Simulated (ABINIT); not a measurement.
# Excitons of CdSe (Cadmoselite): kernels and approximations, part 2 of 3

Wanted: excitons and ε₂ of CdSe (Cadmoselite), with cost.

ABINIT 10.8.3; PBE and many-body steps on it, plane waves. Known limits of the many-body steps: not at the basis limit; mesh may overstate the screening; no spin-orbit coupling; coarse k mesh; bindings not settled in the k mesh.

So far. Step 4 (Self-energy, 3×3×2 mesh, 99 bands, screening to 98 eV): The gap on the mesh goes from 0.68 eV to 1.20 eV, a correction of +0.52 eV. Step 5 (Excitons): The lowest state lies at 1.142 eV, 0.056 eV under the direct gap.

The database entry behind the starting cell differs from later determinations by our own check (inner coordinate of an old entry), so it need not match the best structure at ambient conditions.

### Step 6. Triplet (no exchange term)

Level of this step: Bethe-Salpeter equation on PBE with a scissors shift, plane waves, norm-conserving pseudopotentials (ABINIT).

run.abi

```
acell 3*1.0 Angstrom
rprim 
  4.300000000016 -0.000000000004 0.000000000000
  -2.150000000005 3.723909236288 0.000000000000
  0.000000000000 0.000000000000 7.020000000000
ntypat 2
znucl 48 34
natom 4
typat 1 1 2 2
xred 
  0.333333333333 0.666666666667 0.000000000000
  0.666666666667 0.333333333333 0.500000000000
  0.333333333333 0.666666666667 0.385000000000
  0.666666666667 0.333333333333 0.885000000000
pp_dirpath "pseudos"
pseudos "Cd.upf, Se.upf"
ecut 48
ngkpt 3 3 2
nshiftk 1
shiftk 0 0 0
kptopt 1
chksymbreak 0
istwfk *1
occopt 1
irdwfk 1
optdriver 99
bs_calctype 1
mbpt_sciss 0.521 eV
bs_loband 39
nband 46
bs_exchange_term 0
bs_coulomb_term 11
bs_coupling 0
bs_algorithm 1
bs_freq_mesh 0 5 0.05 eV
zcut 0.15 eV
ecuteps 3.6
ecutwfn 24
inclvkb 2
irdscr 1
indata_prefix "in"
outdata_prefix "out"
tmpdata_prefix "tmp"
```

On the command line:

```console
OMP_NUM_THREADS=1 mpirun -n 8 abinit run.abi > log
```

Numbers of over 12 decimals in the logs are rounded to 6 here.

The log of the run:

```text
.Version 10.8.3 of ABINIT. v10.8.2 released Aug 2026.

 Symmetries : space group P6_3 m c (#186); Bravais hP (primitive hexag.)
[... echo of the input left out ...]
== DATASET  1 ==================================================================
-   mpi_nproc: 8, omp_nthreads: 1 (-1 if OMP is not activated)

--- !DatasetInfo
iteration_state: {dtset: 1, }
dimensions: {natom: 4, nkpt: 6, mband: 46, nsppol: 1, nspinor: 1, nspden: 1, mpw: 4281, }
cutoff_energies: {ecut:  24.0, pawecutdg:  -1.0, }
electrons: {nelect:   8.80000000E+01, charge:   0.00000000E+00, occopt:   1.00000000E+00, tsmear:   1.00000000E-02, }

 Exciton: Calculation of dielectric properties by solving the Bethe-Salpeter equation
 in frequency domain and reciprocal space on a transitions basis set.
 Based on a program developed by L. Reining, V. Olevano, F. Sottile,
 S. Albrecht, and G. Onida. Incorporated in ABINIT by M. Giantomassi.

.Using double precision arithmetic ; gwpc =  8

[... cell and pseudopotentials left out ...]
--------------------------------------------------------------------------------

 ==== K-mesh for the wavefunctions ====
 Number of points in the irreducible wedge :     6
[... list of points left out ...]
 Together with 12 symmetry operations and time-reversal symmetry
 yields    18 points in the full Brillouin Zone.

 ==== Q-mesh for the screening function ====
 Number of points in the irreducible wedge :     6
[... list of points left out ...]
 Together with 12 symmetry operations and time-reversal symmetry
 yields    18 points in the full Brillouin Zone.

 vcoul_init : cutoff-mode = AUXILIARY_FUNCTION
 q-points for optical limit:   1
     1)      0.000010    0.000020    0.000030
 setmesh: FFT mesh size selected  =    27x   27x   48
[...]
q = (  0.000000  0.000000  2.111330) [r.l.u.]
 Number of electrons calculated from density =   87.4942; Expected =   88.0000
 average of density, n =  0.115339
 r_s =    1.2744
 omega_plasma =   32.7600 [eV]

. Writing resonant excitonic Hamiltonian on file out_BSR; file size=   0.00 [Gb].
 Direct diagonalization of the resonant excitonic Hamiltonian, Matrix size= 216
. Using LAPACK sequential version.
 Excitonic eigenvalues in eV up to n=   32
   1.11653   1.11658   1.13958   1.82587   1.82591   2.50965   2.50968   2.55067
   3.00089   3.00089   3.12649   3.12649   3.18647   3.18648   3.18755   3.18755
   3.34399   3.34399   3.95415   3.95563   4.02453   4.03537   4.13324   4.13802
   4.13827   4.21776   4.21779   4.22970   4.22977   4.30371   4.31003   4.31066

 First excitonic eigenvalue=    1.12 [eV]
 Last  excitonic eigenvalue=    9.13 [eV]

 GW  direct gap       1.20  0.00 [eV]
 EXC direct gap       1.12  0.00 [eV]
 EXC binding energy   0.08  0.00 [eV]

 Excitonic eigenvalues up to the GW energy gap [eV]
  1 (  1.12  0.00)
  2 (  1.12  0.00)
  3 (  1.14  0.00)

 Macroscopic dielectric function:
 omega [eV] <KS_RPA_nlf>  <GW_RPA_nlf>  <BSE>
   0.0000  49.1610   0.0000  30.6251   0.0000  34.6311   0.0000
   0.0500  49.3431   1.3463  30.6662   0.2628  34.6855   0.3513
   0.1000  49.8958   2.7690  30.7902   0.5307  34.8497   0.7106
[...]
0.4000  62.7127  20.7768  33.5193   2.6092  38.5090   3.6036
   0.4500  66.3926  28.5714  34.3891   3.1241  39.6919   4.3580

 Writing KS-RPA macroscopic dielectric function without local fields to file: out_RPA_NLF_MDF
 Writing GW-RPA macroscopic dielectric function without local fields to file: out_GW_NLF_MDF
 Writing EXC Macroscopic dielectric function to file: out_EXC_MDF

== END DATASET(S) ==============================================================
================================================================================

 -outvars: echo values of variables after computation  --------
           etotal      0.0000000000E+00
            nband          46
             nkpt           6
          spgroup         186
 [... the other variables as echoed above ...]

 Calculation completed.
```

Elapsed: 9.8 s, on 8 MPI ranks of Arm Neoverse N1, shared host; peak memory 1 GiB; 77 s of CPU time.

The lowest triplet lies at 1.117 eV; without spin-orbit coupling triplets are dark, so no spectrum is read.

### Step 7. Beyond Tamm-Dancoff

run.abi, as its differences from that of step 6:

```diff
@@ -30,5 +30,5 @@
 nband 46
-bs_exchange_term 0
+bs_exchange_term 1
 bs_coulomb_term 11
-bs_coupling 0
+bs_coupling 1
 bs_algorithm 1
```

The log of the run:

```text
.Version 10.8.3 of ABINIT. v10.8.2 released Aug 2026.

 Symmetries : space group P6_3 m c (#186); Bravais hP (primitive hexag.)
[... echo of the input left out ...]
== DATASET  1 ==================================================================
-   mpi_nproc: 8, omp_nthreads: 1 (-1 if OMP is not activated)

--- !DatasetInfo
iteration_state: {dtset: 1, }
dimensions: {natom: 4, nkpt: 6, mband: 46, nsppol: 1, nspinor: 1, nspden: 1, mpw: 4281, }
cutoff_energies: {ecut:  24.0, pawecutdg:  -1.0, }
electrons: {nelect:   8.80000000E+01, charge:   0.00000000E+00, occopt:   1.00000000E+00, tsmear:   1.00000000E-02, }

 Exciton: Calculation of dielectric properties by solving the Bethe-Salpeter equation
 in frequency domain and reciprocal space on a transitions basis set.
 Based on a program developed by L. Reining, V. Olevano, F. Sottile,
 S. Albrecht, and G. Onida. Incorporated in ABINIT by M. Giantomassi.

.Using double precision arithmetic ; gwpc =  8

[... cell and pseudopotentials left out ...]
--------------------------------------------------------------------------------

 ==== K-mesh for the wavefunctions ====
 Number of points in the irreducible wedge :     6
[... list of points left out ...]
 Together with 12 symmetry operations and time-reversal symmetry
 yields    18 points in the full Brillouin Zone.

 ==== Q-mesh for the screening function ====
 Number of points in the irreducible wedge :     6
[... list of points left out ...]
 Together with 12 symmetry operations and time-reversal symmetry
 yields    18 points in the full Brillouin Zone.

 vcoul_init : cutoff-mode = AUXILIARY_FUNCTION
 q-points for optical limit:   1
     1)      0.000010    0.000020    0.000030
 setmesh: FFT mesh size selected  =    27x   27x   48
[...]
q = (  1.120000  0.000000  0.000000) [r.l.u.]
 q = (  0.000000  1.120000  0.000000) [r.l.u.]
 q = (  0.000000  0.000000  2.111330) [r.l.u.]
 q = (  1.293265 -0.646632  0.000000) [r.l.u.]
 q = ( -0.000000  1.120000  0.000000) [r.l.u.]
 q = (  0.000000  0.000000  2.111330) [r.l.u.]
 Number of electrons calculated from density =   87.4942; Expected =   88.0000
 average of density, n =  0.115339
 r_s =    1.2744
 omega_plasma =   32.7600 [eV]

. Writing resonant excitonic Hamiltonian on file out_BSR; file size=   0.00 [Gb].
. Writing coupling excitonic Hamiltonian on file out_BSC; file size=   0.00 [Gb].
. Direct diagonalization of the full excitonic Hamiltonian, Matrix size= 432
. Using LAPACK sequential version to solve FHv = ev with H positive definite.
 First excitonic eigenvalue:    1.14 [eV].
 Last  excitonic eigenvalue:    9.39 [eV].

 GW  direct gap       1.20  0.00 [eV]
 EXC direct gap       1.14  0.00 [eV]
 EXC binding energy   0.06  0.00 [eV]

 Excitonic eigenvalues up to the GW energy gap [eV]
217 (  1.14  0.00)
218 (  1.14  0.00)
219 (  1.17  0.00)

 Macroscopic dielectric function:
 omega [eV] <KS_RPA_nlf>  <GW_RPA_nlf>  <BSE>
   0.0000  49.1610   0.0000  30.6251   0.0000  33.0747   0.0000
   0.0500  49.3431   1.3463  30.6662   0.2628  33.1243   0.3194
   0.1000  49.8958   2.7690  30.7902   0.5307  33.2741   0.6458
[...]
0.4000  62.7127  20.7768  33.5193   2.6092  36.5982   3.2402
   0.4500  66.3926  28.5714  34.3891   3.1241  37.6677   3.9050

 Writing KS-RPA macroscopic dielectric function without local fields to file: out_RPA_NLF_MDF
 Writing GW-RPA macroscopic dielectric function without local fields to file: out_GW_NLF_MDF
 Writing EXC Macroscopic dielectric function to file: out_EXC_MDF

== END DATASET(S) ==============================================================
================================================================================

 -outvars: echo values of variables after computation  --------
           etotal      0.0000000000E+00
            nband          46
             nkpt           6
          spgroup         186
 [... the other variables as echoed above ...]

 Calculation completed.
```

It took 13 s on 8 MPI ranks; peak memory 1 GiB; 1.8 min of CPU time.

Numbers from this step:

```
direct gap of the transition levels              : 1.198 eV
transitions in the window                        : 216
lowest state                                     : 1.14 eV
binding of the lowest state below the direct gap : 0.05800 eV
Coulomb term of one mesh cell                    : 0.06580 eV
```

The binding is 0.88 times the screened Coulomb term of one mesh cell (0.07 eV), so it is not shown settled.

The lowest state lies at 1.140 eV, 0.058 eV under the direct gap.

Mean over the three Cartesian directions of q; broadening 0.15 eV; transition window only. Limits: finite bands, cutoff and mesh; no spin-orbit coupling; coarse k mesh; exciton not shown settled in the k mesh. Table of ε₂ by photon energy; read off at these points:

```
photon energy (eV)   BSE  no electron-hole interaction  Kohn-Sham, no shift
              0.00     0                             0                    0
              0.20  1.35                          1.10                 6.21
              0.40  3.24                          2.61                 20.8
              0.60  6.86                          5.34                 77.7
              0.70  10.3                          7.83                  101
              0.80  16.5                          12.0                 63.3
              1.00  54.7                          35.9                 18.2
              1.15   109                          91.0                 9.16
              1.20  98.1                           103                 7.56
              1.40  28.9                          38.0                 4.05
              1.60  10.9                          12.9                 2.60
              1.80  5.55                          6.13                 1.95
              2.00  3.45                          3.62                 1.76
              2.20  2.53                          2.50                 2.03
              2.40  2.23                          2.01                 3.40
              2.60  2.59                          1.95                 9.41
              2.80  4.71                          2.48                 11.9
              3.00  13.5                          4.93                 4.77
              3.05  14.8                          6.39                 3.96
              3.20  8.08                          13.1                 3.05
              3.40  3.70                          8.73                 4.27
              3.60  2.97                          3.71                 10.5
              3.80  4.89                          3.24                 8.37
              4.00  12.7                          6.09                 5.00
              4.05  13.2                          7.85                 5.13
              4.20  7.84                          11.1                 8.08
              4.40  4.33                          6.32                 16.7
              4.60  6.71                          5.41                 12.4
              4.80  12.8                          12.0                 12.4
              5.00  8.45                          14.4                 13.1
```

### Step 8. Model screening

run.abi, as its differences from that of step 7:

```diff
@@ -29,8 +29,8 @@
 bs_loband 39
-nband 46
+nband 48
 bs_exchange_term 1
-bs_coulomb_term 11
-bs_coupling 1
-bs_algorithm 1
-bs_freq_mesh 0 5 0.05 eV
+bs_coulomb_term 21
+bs_coupling 0
+bs_algorithm 2
+bs_freq_mesh 0 7 0.05 eV
 zcut 0.15 eV
@@ -39,3 +39,6 @@
 inclvkb 2
-irdscr 1
+mdf_epsinf 49.14
+irdden 1
+bs_haydock_niter 300
+bs_haydock_tol -0.02 0
 indata_prefix "in"
```

The log of the run:

```text
.Version 10.8.3 of ABINIT. v10.8.2 released Aug 2026.

 Symmetries : space group P6_3 m c (#186); Bravais hP (primitive hexag.)
[... echo of the input left out ...]
== DATASET  1 ==================================================================
-   mpi_nproc: 8, omp_nthreads: 1 (-1 if OMP is not activated)

--- !DatasetInfo
iteration_state: {dtset: 1, }
dimensions: {natom: 4, nkpt: 6, mband: 48, nsppol: 1, nspinor: 1, nspden: 1, mpw: 4281, }
cutoff_energies: {ecut:  24.0, pawecutdg:  -1.0, }
[...]
0.0500  50.2878   1.3466  31.5402   0.2631  33.0166   0.2993
   0.1000  50.8407   2.7697  31.6643   0.5313  33.1571   0.6049
[...]
0.4000  63.6610  20.7796  34.3961   2.6114  36.2701   3.0207
   0.4500  67.3419  28.5746  35.2667   3.1266  37.2695   3.6351

== END DATASET(S) ==============================================================
================================================================================

 -outvars: echo values of variables after computation  --------
           etotal      0.0000000000E+00
            nband          48
             nkpt           6
          spgroup         186
 [... the other variables as echoed above ...]

 Calculation completed.
```

Wall time 20 s (8 MPI ranks); peak memory 1 GiB.

This step gave:

```yaml
direct_gap_of_the_transition_levels: 1.198 eV
transitions_in_the_window: 432
coulomb_term_of_one_mesh_cell: 0.06580 eV
```

### Step 9. Empty states on the mesh, 3×3×2 mesh, 60 bands

This step: DFT, PBE, plane waves, norm-conserving pseudopotentials.

run.abi, as its differences from that of step 8:

```diff
@@ -19,26 +19,13 @@
 nshiftk 1
-shiftk 0 0 0
-kptopt 1
+shiftk 0.11 0.21 0.31
+kptopt 3
 chksymbreak 0
+iscf -2
+irdden 1
 istwfk *1
-occopt 1
-irdwfk 1
-optdriver 99
-bs_calctype 1
-mbpt_sciss 0.521 eV
-bs_loband 39
-nband 48
-bs_exchange_term 1
-bs_coulomb_term 21
-bs_coupling 0
-bs_algorithm 2
-bs_freq_mesh 0 7 0.05 eV
-zcut 0.15 eV
-ecuteps 3.6
-ecutwfn 24
-inclvkb 2
-mdf_epsinf 49.14
-irdden 1
-bs_haydock_niter 300
-bs_haydock_tol -0.02 0
+nband 60
+nbdbuf 4
+tolwfr 1e-09
+nstep 60
+prtvol 0
 indata_prefix "in"
```

The log of the run:

```text
.Version 10.8.3 of ABINIT. v10.8.2 released Aug 2026.

 Symmetries : space group P6_3 m c (#186); Bravais hP (primitive hexag.)
[... echo of the input left out ...]
== DATASET  1 ==================================================================
-   mpi_nproc: 8, omp_nthreads: 1 (-1 if OMP is not activated)

--- !DatasetInfo
iteration_state: {dtset: 1, }
dimensions: {natom: 4, nkpt: 18, mband: 60, nsppol: 1, nspinor: 1, nspden: 1, mpw: 12066, }
cutoff_energies: {ecut:  48.0, pawecutdg:  -1.0, }
[...]
0.14268    0.15142    0.17364    0.17574    0.24267    0.27459    0.38403    0.40214
   0.40301    0.42089    0.44027    0.45354    0.51095    0.52551    0.55466    0.58868
   0.59848    0.60413    0.61531    0.65724
 prteigrs : prtvol=0 or 1, do not print more k-points.

== END DATASET(S) ==============================================================
================================================================================

 -outvars: echo values of variables after computation  --------
            nband          60
             nkpt          18
          spgroup         186
 [... the other variables as echoed above ...]

 Calculation completed.
```

Elapsed: 97 s, on 8 MPI ranks; peak memory 0.89 GiB; 13 min of CPU time.

Numbers from this step:

```
gap                                                           : 1.821 eV
k of the valence top                                          : 0.0367, 0.07, 0.155
k of the conduction bottom                                    : 0.0367, 0.07, 0.155
least direct gap                                              : 1.821 eV
k points computed                                             : 18
lowest point of the top converged band, above the valence top : 10.91 eV
```

On this mesh the gap is 1.821 eV.

### Step 10. Shifted k mesh (3×3×2)

This step: Bethe-Salpeter equation on PBE with a scissors shift, plane waves, norm-conserving pseudopotentials.

run.abi, as its differences from that of step 9:

```diff
@@ -22,10 +22,23 @@
 chksymbreak 0
-iscf -2
+istwfk *1
+occopt 1
+irdwfk 1
+optdriver 99
+bs_calctype 1
+mbpt_sciss 0.521 eV
+bs_loband 39
+nband 50
+bs_exchange_term 1
+bs_coulomb_term 21
+bs_coupling 0
+bs_algorithm 2
+bs_freq_mesh 0 8 0.05 eV
+zcut 0.15 eV
+ecuteps 3
+ecutwfn 24
+inclvkb 2
+mdf_epsinf 49.14
 irdden 1
-istwfk *1
-nband 60
-nbdbuf 4
-tolwfr 1e-09
-nstep 60
-prtvol 0
+bs_haydock_niter 300
+bs_haydock_tol -0.02 0
 indata_prefix "in"
```

The log of the run:

```text
.Version 10.8.3 of ABINIT. v10.8.2 released Aug 2026.

 Symmetries : space group P6_3 m c (#186); Bravais hP (primitive hexag.)
[... echo of the input left out ...]
== DATASET  1 ==================================================================
-   mpi_nproc: 8, omp_nthreads: 1 (-1 if OMP is not activated)

--- !DatasetInfo
iteration_state: {dtset: 1, }
dimensions: {natom: 4, nkpt: 18, mband: 50, nsppol: 1, nspinor: 1, nspden: 1, mpw: 4284, }
cutoff_energies: {ecut:  24.0, pawecutdg:  -1.0, }
[...]
0.0500   6.7904   0.0075   6.1067   0.0044   6.1740   0.0048
   0.1000   6.7941   0.0151   6.1088   0.0088   6.1764   0.0096
[...]
0.4000   6.8701   0.0636   6.1532   0.0364   6.2249   0.0398
   0.4500   6.8924   0.0727   6.1661   0.0413   6.2389   0.0453

== END DATASET(S) ==============================================================
================================================================================

 -outvars: echo values of variables after computation  --------
           etotal      0.0000000000E+00
            nband          50
             nkpt          18
          spgroup         186
 [... the other variables as echoed above ...]

 Calculation completed.
```

It took 33 s on 8 MPI ranks; peak memory 2 GiB; 4.4 min of CPU time.

This step gave:

* direct gap of the transition levels: 2.342 eV
* transitions in the window: 648
* Coulomb term of one mesh cell: 0.06580 eV

### Step 11. Empty states on the mesh, 6×6×4 mesh, 60 bands

This step: DFT, PBE, plane waves, norm-conserving pseudopotentials.

run.abi, as its differences from that of step 10:

```diff
@@ -17,3 +17,3 @@
 ecut 48
-ngkpt 3 3 2
+ngkpt 6 6 4
 nshiftk 1
@@ -22,23 +22,10 @@
 chksymbreak 0
+iscf -2
+irdden 1
 istwfk *1
-occopt 1
-irdwfk 1
-optdriver 99
-bs_calctype 1
-mbpt_sciss 0.521 eV
-bs_loband 39
-nband 50
-bs_exchange_term 1
-bs_coulomb_term 21
-bs_coupling 0
-bs_algorithm 2
-bs_freq_mesh 0 8 0.05 eV
-zcut 0.15 eV
-ecuteps 3
-ecutwfn 24
-inclvkb 2
-mdf_epsinf 49.14
-irdden 1
-bs_haydock_niter 300
-bs_haydock_tol -0.02 0
+nband 60
+nbdbuf 4
+tolwfr 1e-09
+nstep 60
+prtvol 0
 indata_prefix "in"
```

The log of the run:

```text
.Version 10.8.3 of ABINIT. v10.8.2 released Aug 2026.

 Symmetries : space group P6_3 m c (#186); Bravais hP (primitive hexag.)
[... echo of the input left out ...]
== DATASET  1 ==================================================================
-   mpi_nproc: 8, omp_nthreads: 1 (-1 if OMP is not activated)

--- !DatasetInfo
iteration_state: {dtset: 1, }
dimensions: {natom: 4, nkpt: 144, mband: 60, nsppol: 1, nspinor: 1, nspden: 1, mpw: 12070, }
cutoff_energies: {ecut:  48.0, pawecutdg:  -1.0, }
[...]
0.15316    0.16522    0.17855    0.17930    0.22024    0.26216    0.39241    0.39750
   0.40442    0.43298    0.43761    0.45956    0.51656    0.52586    0.53657    0.57292
   0.58706    0.59104    0.59483    0.66632
 prteigrs : prtvol=0 or 1, do not print more k-points.

== END DATASET(S) ==============================================================
================================================================================

 -outvars: echo values of variables after computation  --------
            nband          60
             nkpt         144
          spgroup         186
 [... the other variables as echoed above ...]

 Calculation completed.
```

Run time: 9.2 min. Hardware: 8 MPI ranks; peak memory 2.3 GiB.

Numbers from this step:

| Property | Result |
| --- | --- |
| gap | 1.114 eV |
| k of the valence top | 0.0183, 0.035, 0.0775 |
| k of the conduction bottom | 0.0183, 0.035, 0.0775 |
| least direct gap | 1.114 eV |
| k points computed | 144 |
| lowest point of the top converged band, above the valence top | 10.71 eV |

On this mesh the gap is 1.114 eV.

(Continued in part 3 of 3.)

[Paths, hosts, dates, memory and timing lines, banners, echoed tables and standing remarks are left out of the program output.]

[Logs are printed without paths, hosts, clocks, repeated set-up lines and the standing remarks that a program may print on its own settings, such as how far it seeks lower states.]

[Runs of the session that timed out or met a known fault of the program may be left out.]

[Hosts, paths, dates, database ids (printed as entryN), source tags and the programs' standing remarks are cut or masked in the printed files.]

[G0W0 gaps are taken among the corrected bands and points alone; a level outside them can change the order at an edge.]

[Where the unnamed code stands beside ABINIT at settings called matched, ABINIT's density can come from a denser mesh and the files from another edition; pairs whose starting gaps differed by over 0.03 eV were left out, so agreement reads better than it is.]
